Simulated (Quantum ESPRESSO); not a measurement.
Consider CaO (Lime, Fm-3m).

```
Ca O
1.0
     0.00000    2.40650    2.40650
     2.40650    0.00000    2.40650
     2.40650    2.40650    0.00000
Ca O
1 1
Direct
  0.00000 0.00000 0.00000
  0.50000 0.50000 0.50000
```

Absorber: atom 2, with 6 Ca at 2.41 Å (octahedral, site symmetry m-3m). Method: Quantum ESPRESSO XSpectra, PBE, full core hole (charged cell), 12-atom cell with 5.9 Å between holes, 5×5×4 k points, dipole transitions, Lorentzian half width 0.3 eV up to 4 eV, rising linearly to 2.5 eV at 25 eV (counted from xe0, 1.8 eV below the zero used here).

**Question.** Predict the near-edge structure at the O K edge.

Main maxima up to 24 eV above the zero (height): 3.1 eV (2.40), 5.8 eV (1.53), 10.1 eV (0.98) and 22.7 eV (1.24). A K edge sees empty p states on the absorber. The total-energy difference plus the lowest empty eigenvalue puts the zero at 538.74 eV. One term is added: -8.91 eV, since the hole is spin-paired here and a spin-polarised one costs that much less in the free atom (computed apart). The photon energy is then 529.83 eV. The functional and the charged cell's background leave an error of a few eV in such absolute values.

The O K spectrum (energy from the lowest empty level; intensity scaled to a mean of 1 over the first 20 eV; the points at xe0, where the cut of filled states can leave a spike, are interpolated):

| E (eV) | intensity |
| --- | --- |
| -2.0 | 0.04 |
| -1.0 | 0.07 |
| 0.0 | 0.15 |
| 1.0 | 0.53 |
| 2.0 | 1.71 |
| 3.0 | 2.38 |
| 4.0 | 1.53 |
| 5.0 | 1.48 |
| 6.0 | 1.51 |
| 7.0 | 1.06 |
| 8.0 | 0.88 |
| 9.0 | 0.87 |
| 10.0 | 0.97 |
| 11.0 | 0.87 |
| 12.0 | 0.75 |
| 13.0 | 0.72 |
| 14.0 | 0.72 |
| 15.0 | 0.65 |
| 16.0 | 0.61 |
| 17.0 | 0.64 |
| 18.0 | 0.69 |
| 19.0 | 0.78 |
| 20.0 | 0.92 |
| 21.0 | 1.08 |
| 22.0 | 1.20 |
| 23.0 | 1.23 |
| 24.0 | 1.15 |
| 25.0 | 0.97 |
| 26.0 | 0.80 |
| 27.0 | 0.69 |
| 28.0 | 0.64 |
| 29.0 | 0.65 |
| 30.0 | 0.69 |
| 31.0 | 0.72 |
| 32.0 | 0.73 |

The holes are only 5.9 Å apart, so the shape is probably not converged with cell size; no larger cell was run here. Lifetime broadening is put in by hand, and intensities beyond about 20 eV depend on it and on the partial waves. The structure is a published determination, not relaxed.

What the underlying runs cost (PBE, CaO, cutoff 50 Ry), on shared hosts:

| program | run | atoms | k-mesh | core hole | hardware | wall time |
| --- | --- | --- | --- | --- | --- | --- |
| Quantum ESPRESSO's pw.x | SCF | 2 | 10×10×10 | – | 8 MPI ranks of Arm Neoverse V2 | 5.6 s |
| Quantum ESPRESSO's pw.x | SCF | 12 | 4×4×3 | FCH | 8 MPI ranks of Arm Neoverse V2 | 1.8 min |
| Quantum ESPRESSO's xspectra.x | a stored spectrum broadened anew | 12 | 5×5×4 | FCH | 1 thread of Arm Neoverse V2 | 3.3 s |

Each time is that of one step. Some steps read the files of earlier runs, which need not all be listed here.

[Banner, clock and machine lines of the logs are left out without a mark of their own.]

[Logs are printed without paths, hosts, clocks, repeated set-up lines and the standing remarks that a program may print on its own settings, such as how far it seeks lower states.]

[Hosts, paths, dates, database ids (printed as entryN), source tags and the programs' standing remarks are cut or masked in the printed files.]

[Lists of maxima count a maximum above −3 eV only where it reaches 4 % of the highest in the window and stands out from its surroundings by 2 % of it (1.5 % where it reaches 55 %); shoulders and weaker maxima are passed over, and of the rest the first, up to two pre-edge ones and the few strongest are named.]

[This study's Quantum ESPRESSO runs used version 7.5.]
